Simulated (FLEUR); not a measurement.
**FeAgO2: which magnetic order is lowest**

Aim: find out whether FeAgO2 carries moments, and which collinear order costs least.

Main program and level: FLEUR MaX-R8.1; PBEsol; all-electron FLAPW, Dirac cores, scalar-relativistic bands.

The database entry behind the starting cell has ideal inner coordinates that were not refined, so it need not match the best structure at ambient conditions.

## (1) Starting point

It takes space group P6_3/mmc (No. 194, hexagonal). The conventional cell has a = 3.039 Å, b = 3.039 Å, c = 12.395 Å, α = 90.00°, β = 90.00°, γ = 120.00°. Nearest to Fe lie 6 O at 2.04 Å. Nearest to Ag lie 2 O at 2.07 Å. O has 3 Fe at 2.04 Å and 1 Ag at 2.07 Å nearest. Farther neighbours and most contacts between anions are not listed.

As a file:

```cif
data_structure
_symmetry_space_group_name_H-M 'P6_3/mmc'
_symmetry_Int_Tables_number 194
_cell_length_a 3.0390
_cell_length_b 3.0390
_cell_length_c 12.3950
_cell_angle_alpha 90.000
_cell_angle_beta 90.000
_cell_angle_gamma 120.000
_cell_volume 99.14
loop_
_atom_site_label
_atom_site_type_symbol
_atom_site_symmetry_multiplicity
_atom_site_Wyckoff_symbol
_atom_site_fract_x
_atom_site_fract_y
_atom_site_fract_z
_atom_site_occupancy
Fe1 Fe 2 a 0.00000 0.00000 0.00000 1
Ag1 Ag 2 c 0.33333 0.66667 0.25000 1
O1 O 4 f 0.33333 0.66667 0.08330 1
```

## (2) Run 1 (ferro ++)

The parallel start comes first: it shows whether parallel moments hold.

inpgen writes inp.xml from crystal.txt; cutoffs, mixing, functional, smearing and local orbitals are then set in the file. The k list default-1 (kpts.xml, not shown) is a Γ-centred 8×8×2 mesh; where the ranks do not divide the number of points, some are split in two of half the weight.

Input file inp.xml:

```
<?xml version="1.0" encoding="UTF-8" standalone="no"?>
<fleurInput fleurInputVersion="0.39">
   <comment>
      FeAgO2
   </comment>
   <calculationSetup>
      <cutoffs Kmax="4.4" Gmax="13.2" GmaxXC="13.2" numbands="0"/>
      <scfLoop itmax="130" minDistance="0.00002" maxIterBroyd="15" imix="Anderson" alpha="0.05" precondParam="0.0" spinf="2.0" sdNocoIR="T"/>
      <coreElectrons ctail="T" frcor="F" kcrel="0" coretail_lmax="0"/>
      <xcFunctional name="PBEs" relativisticCorrections="F"/>
      <magnetism jspins="2"/>
      <soc l_soc="F" theta="0.0" phi="0.0" spav="F"/>
      <expertModes spex="0" secvar="F"/>
      <geometryOptimization l_f="F" forcealpha="1.0" forcemix="BFGS" epsdisp="0.00001" epsforce="0.00001"/>
      <ldaU l_linMix="F" mixParam="0.05" spinf="1.0"/>
   </calculationSetup>
   <cell>
      <bzIntegration valenceElectrons="90.0" mode="hist" fermiSmearingEnergy="0.00183747">
         <kPointListSelection listName="default-1"/>
         <xi:include xmlns:xi="http://www.w3.org/2001/XInclude" href="kpts.xml"> </xi:include>
      </bzIntegration>
      <xi:include xmlns:xi="http://www.w3.org/2001/XInclude" href="sym.xml"> </xi:include>
      <bulkLattice scale="1.0">
         <bravaisMatrix>
            <row-1>    5.7428776926594001     0.0000000000000000     0.0000000000000000</row-1>
            <row-2>   -2.8714388463297000     4.9734779726682845     0.0000000000000000</row-2>
            <row-3>    0.0000000000000000     0.0000000000000000    23.4231553144169986</row-3>
         </bravaisMatrix>
      </bulkLattice>
   </cell>
   <atomSpecies>
      <species name="Iron (Fe) 4.001" element="Fe" atomicNumber="26">
         <mtSphere radius="2.4" gridPoints="793" logIncrement="0.015"/>
         <atomicCutoffs lmax="10" lnonsphr="8"/>
         <electronConfig flipSpins="F">
            <coreConfig>(1s1/2) (2s1/2) (2p1/2) (2p3/2)</coreConfig>
            <valenceConfig>(3s1/2) (3p1/2) (3p3/2) (4s1/2) (3d3/2) (3d5/2)</valenceConfig>
            <stateOccupation state="(3d3/2)" spinUp="2.0" spinDown="0.4"/>
            <stateOccupation state="(3d5/2)" spinUp="3.0" spinDown="0.6"/>
         </electronConfig>
         <energyParameters s="4" p="4" d="3" f="4"/>
         <lo type="SCLO" l="0" n="3" eDeriv="0"/>
         <lo type="SCLO" l="1" n="3" eDeriv="0"/>
      </species>
      <species name="Silver (Ag)" element="Ag" atomicNumber="47">
         <mtSphere radius="2.45" gridPoints="811" logIncrement="0.016"/>
         <atomicCutoffs lmax="10" lnonsphr="8"/>
         <electronConfig flipSpins="F">
            <coreConfig>(1s1/2) (2s1/2) (2p1/2) (2p3/2) (3s1/2) (3p1/2) (3p3/2) (4s1/2) (3d3/2) (3d5/2)</coreConfig>
            <valenceConfig>(4p1/2) (4p3/2) (5s1/2) (4d3/2) (4d5/2)</valenceConfig>
            <stateOccupation state="(5s1/2)" spinUp="0.500000" spinDown="0.500000"/>
         </electronConfig>
         <energyParameters s="5" p="5" d="4" f="4"/>
         <lo type="SCLO" l="1" n="4" eDeriv="0"/>
      </species>
      <species name="Oxygen (O)" element="O" atomicNumber="8">
         <mtSphere radius="1.35" gridPoints="447" logIncrement="0.023"/>
         <atomicCutoffs lmax="6" lnonsphr="4"/>
         <electronConfig flipSpins="F">
            <coreConfig>(1s1/2)</coreConfig>
            <valenceConfig>(2s1/2) (2p1/2) (2p3/2)</valenceConfig>
            <stateOccupation state="(2p1/2)" spinUp="0.666667" spinDown="0.666667"/>
            <stateOccupation state="(2p3/2)" spinUp="1.333333" spinDown="1.333333"/>
         </electronConfig>
         <energyParameters s="2" p="2" d="3" f="4"/>
      </species>
   </atomSpecies>
   <atomGroups>
      <atomGroup species="Iron (Fe) 4.001">
         <relPos label="                   1">.0000000000 .0000000000 .0000000000</relPos>
         <relPos label="                   2">.0000000000 .0000000000 1.000/2.000</relPos>
         <force calculate="T" relaxXYZ="TTT"/>
      </atomGroup>
      <atomGroup species="Silver (Ag)">
         <relPos label="                   3">1.000/3.000 -1.000/3.000 1.000/4.000</relPos>
         <relPos label="                   4">-1.000/3.000 1.000/3.000 -1.000/4.000</relPos>
         <force calculate="T" relaxXYZ="TTT"/>
      </atomGroup>
      <atomGroup species="Oxygen (O)">
         <relPos label="                   5">1.000/3.000 -1.000/3.000 .0833000000</relPos>
         <relPos label="                   6">-1.000/3.000 1.000/3.000 -.4167000000</relPos>
         <relPos label="                   7">1.000/3.000 -1.000/3.000 .4167000000</relPos>
         <relPos label="                   8">-1.000/3.000 1.000/3.000 -.0833000000</relPos>
         <force calculate="T" relaxXYZ="TTT"/>
      </atomGroup>
   </atomGroups>
   <output dos="F" band="F" slice="F">
      <bandDOS minEnergy="-.5*Htr" maxEnergy="0.5*Htr" sigma="0.015" storeEVData="T"/>
      <plotting iplot="0" polar="F">
         <plot TwoD="T" vec1="  1.0  0.0  0.0" vec2="  0.0  1.0  0.0" vec3="  0.0  0.0  1.0" zero="  0.0  0.0  0.0" file="plot"/>
      </plotting>
      <moessbauerParams electricFieldGradient="F" isomerShift="F" coreHyperfine="F" valenceHyperfine="F"/>
   </output>
</fleurInput>
```

Input file crystal.txt:

```
FeAgO2
&input film=F cartesian=F /
3.03900000000  0.00000000000  0.00000000000
-1.51950000000  2.63185120210  0.00000000000
0.00000000000  0.00000000000  12.39500000000
1.8897261246
1.0 1.0 1.0

8
26 0.00000000000  0.00000000000  0.00000000000 : 4.001
26 0.00000000000  0.00000000000  0.50000000000 : 4.001
47 0.33333333333  0.66666666667  0.25000000000
47 0.66666666667  0.33333333333  0.75000000000
8 0.33333333333  0.66666666667  0.08330000000
8 0.66666666667  0.33333333333  0.58330000000
8 0.33333333333  0.66666666667  0.41670000000
8 0.66666666667  0.33333333333  0.91670000000

&kpt div1=8 div2=8 div3=2 gamma=T /
```

On the command line:

```console
OMP_NUM_THREADS=1 inpgen -f crystal.txt > inpgen.log  # inp.xml is then edited as shown
OMP_NUM_THREADS=1 mpirun -n 4 fleur_MPI > fleur.log
```

The log of the run:

```text
Welcome to FLEUR        (www.flapw.de)
      MaX-Release 8.1          (www.max-centre.eu)

 ========== k-point set info ==========
 Selected k-point list: default-1
 k-point list type: mesh
 8 x 8 x 2
 Number of k points: 20

 ------------Calculation Setup---------------------------
 Number of MPI-tasks      :            4
 Number of PE/node        :            4
 Number of OMP-threads    :            1
 k-points in parallel     :            4
 pe's per k-point         :            1
 No of k-point loops      :            5
 Eigenvalue solver        :       lapack
 Number of basis functions:         1024
 Approximate size of matrices (H+S) per k-point:         0.016 GB
 --------------------------------------------------------
 Iteration:     1   Distance:      29.81413273 me/bohr^3
 Iteration:     2   Distance:      22.58647692 me/bohr^3
 Iteration:     3   Distance:      19.51051535 me/bohr^3
 Iteration:     4   Distance:      11.10728411 me/bohr^3
 Iteration:     5   Distance:       9.11897625 me/bohr^3
 Iteration:     6   Distance:       8.22191340 me/bohr^3
 Iteration:     7   Distance:       6.10661492 me/bohr^3
 Iteration:     8   Distance:       1.97745169 me/bohr^3
 Iteration:     9   Distance:       1.49420869 me/bohr^3
 Iteration:    10   Distance:       1.03115195 me/bohr^3
[... 16 iterations left out ...]
 Iteration:    27   Distance:       0.00160459 me/bohr^3
 Iteration:    28   Distance:       0.00052167 me/bohr^3
 Iteration:    29   Distance:       0.00048859 me/bohr^3
 Iteration:    30   Distance:       0.00039742 me/bohr^3
 Iteration:    31   Distance:       0.00021782 me/bohr^3
 Iteration:    32   Distance:       0.00004657 me/bohr^3
 Iteration:    33   Distance:       0.00003704 me/bohr^3
 Iteration:    34   Distance:       0.00003289 me/bohr^3
 Iteration:    35   Distance:       0.00003960 me/bohr^3
 Iteration:    36   Distance:       0.00001190 me/bohr^3

 ********************************************************************
 Run finished successfully
 Stop message:
   all done
 ********************************************************************

--- out.xml (last complete iteration) ---
<iteration numberForCurrentRun="   36" overallNumber="   36">
         [... left out ...]
         <bandgap value="0.0019143316" units="eV"/>
         <sumValenceSingleParticleEnergies value="-50.8139258237" units="Htr"/>
         <FermiEnergy value="0.2617303068" units="Htr"/>
         <valenceDensity>
            <mtCharges spin="1">
               <mtCharge atomType="1" total="9.3679348" s="1.1896298" p="3.2515360" d="4.8403932" f="0.0602713"/>
               <mtCharge atomType="2" total="7.8521509" s="0.1832574" p="3.1109410" d="4.5252368" f="0.0231061"/>
               <mtCharge atomType="3" total="2.2378379" s="0.6819046" p="1.5517187" d="0.0036685" f="0.0004643"/>
            </mtCharges>
            <mtCharges spin="2">
               <mtCharge atomType="1" total="5.5512225" s="1.1649671" p="3.2257591" d="1.0817340" f="0.0560040"/>
               <mtCharge atomType="2" total="7.7790739" s="0.1632957" p="3.0980799" d="4.4880542" f="0.0210073"/>
               <mtCharge atomType="3" total="2.0192397" s="0.6616092" p="1.3548971" d="0.0024588" f="0.0002316"/>
            </mtCharges>
            <spinDependentCharge spin="1" total="49.5030927" interstitial="6.1115695" mtSpheres="43.3915232"/>
            <spinDependentCharge spin="2" total="40.4969073" interstitial="5.7593557" mtSpheres="34.7375516"/>
            <totalCharge value="90.0000000000"/>
         </valenceDensity>
         [... left out ...]
         <allElectronCharges>
            <spinDependentCharge spin="1" total="93.5030927" interstitial="6.1124812" mtSpheres="87.3906115"/>
            <spinDependentCharge spin="2" total="84.4969073" interstitial="5.7602659" mtSpheres="78.7366414"/>
            <totalCharge value="177.9999999703"/>
         </allElectronCharges>
         <magneticMomentsInMTSpheres units="muBohr">
            <globalMagMoment atomType="1" vec="0.00000   0.00000   3.81671"/>
            <localMagMoment atomType="1" vec="0.00000   0.00000   3.81671"/>
            <globalMagMoment atomType="2" vec="0.00000   0.00000   0.07308"/>
            <localMagMoment atomType="2" vec="0.00000   0.00000   0.07308"/>
            <globalMagMoment atomType="3" vec="0.00000   0.00000   0.21860"/>
            <localMagMoment atomType="3" vec="0.00000   0.00000   0.21860"/>
         </magneticMomentsInMTSpheres>
         <moessbauerParams unitsHFF="kG" unitsIS="e/bohr^3" unitsEFG="Htr/bohr^2">
         </moessbauerParams>
         <totalEnergy value="   -13472.8044126199" units="Htr">
            <sumOfEigenvalues value="    -7985.8140239093">
               <coreElectrons value="-7935.0000980856"/>
               <valenceElectrons value="-50.8139258237"/>
            </sumOfEigenvalues>
            <densityCoulombPotentialIntegral value="-21411.3798394519"/>
            <densityEffectivePotentialIntegral value="-21983.9865748116"/>
            <chargeDenXCDenIntegral value="-436.3769195444"/>
            <FockExchangeEnergyValence value="0.0000000000"/>
            <FockExchangeEnergyCore value="0.0000000000"/>
            <atomTypeDependentContributions atomType="1">
               <electronNucleiInteractionDifferentMTs value="3037.5066735042"/>
               <MadelungTerm value="-18.2490059206"/>
            </atomTypeDependentContributions>
            <atomTypeDependentContributions atomType="2">
               <electronNucleiInteractionDifferentMTs value="12869.9665348758"/>
               <MadelungTerm value="-39.3948307405"/>
            </atomTypeDependentContributions>
            <atomTypeDependentContributions atomType="3">
               <electronNucleiInteractionDifferentMTs value="341.6561338762"/>
               <MadelungTerm value="-22.1369453346"/>
            </atomTypeDependentContributions>
            <tkbTimesEntropy value="0.0023004386"/>
            <freeEnergy value="-13472.8067130585"/>
            <extrapolationTo0K value="-13472.8055628392"/>
         </totalEnergy>
         <densityConvergence units="me/bohr^3">
            <chargeDensity spin="1" distance="0.0000075062"/>
            <chargeDensity spin="2" distance="0.0000072892"/>
            <overallChargeDensity distance="0.0000119014"/>
            <spinDensity distance="0.0000087925"/>
         </densityConvergence>
      </iteration>
```

Elapsed: 2.7 min, on 4 MPI ranks of Intel Xeon Platinum 8488C (Sapphire Rapids), shared host; peak memory 0.48 GiB; 11 min of CPU time.

Spin moment in the muffin-tin sphere by atom:

```tsv
atom	spin moment in the muffin-tin sphere (μB)
Fe1	3.82
Fe2	3.82
Ag3	0.07
Ag4	0.07
O5	0.22
O6	0.22
O7	0.22
O8	0.22
```

This step gave:

* free energy: -366613.7473 eV
* program's band gap on this mesh (in a metal only a level spacing): 0.001914 eV
* magnetization: 9.006 μB
* final state: ferromagnetic

After 36 cycles the largest moment stands at 3.82 μB.

[end of part 1 of 2]

[Logs and program files are shortened in this print: banners, set-up blocks, solver, clock and traceback lines can be left out without a mark of their own.]

[Logs are printed without paths, hosts, clocks, repeated set-up lines and the standing remarks that a program may print on its own settings, such as how far it seeks lower states.]

[Hosts, paths, dates, database ids (printed as entryN), source tags and the programs' standing remarks are cut or masked in the printed files.]

[Where a cell is said to come from a database of computed structures, the database is the Materials Project.]
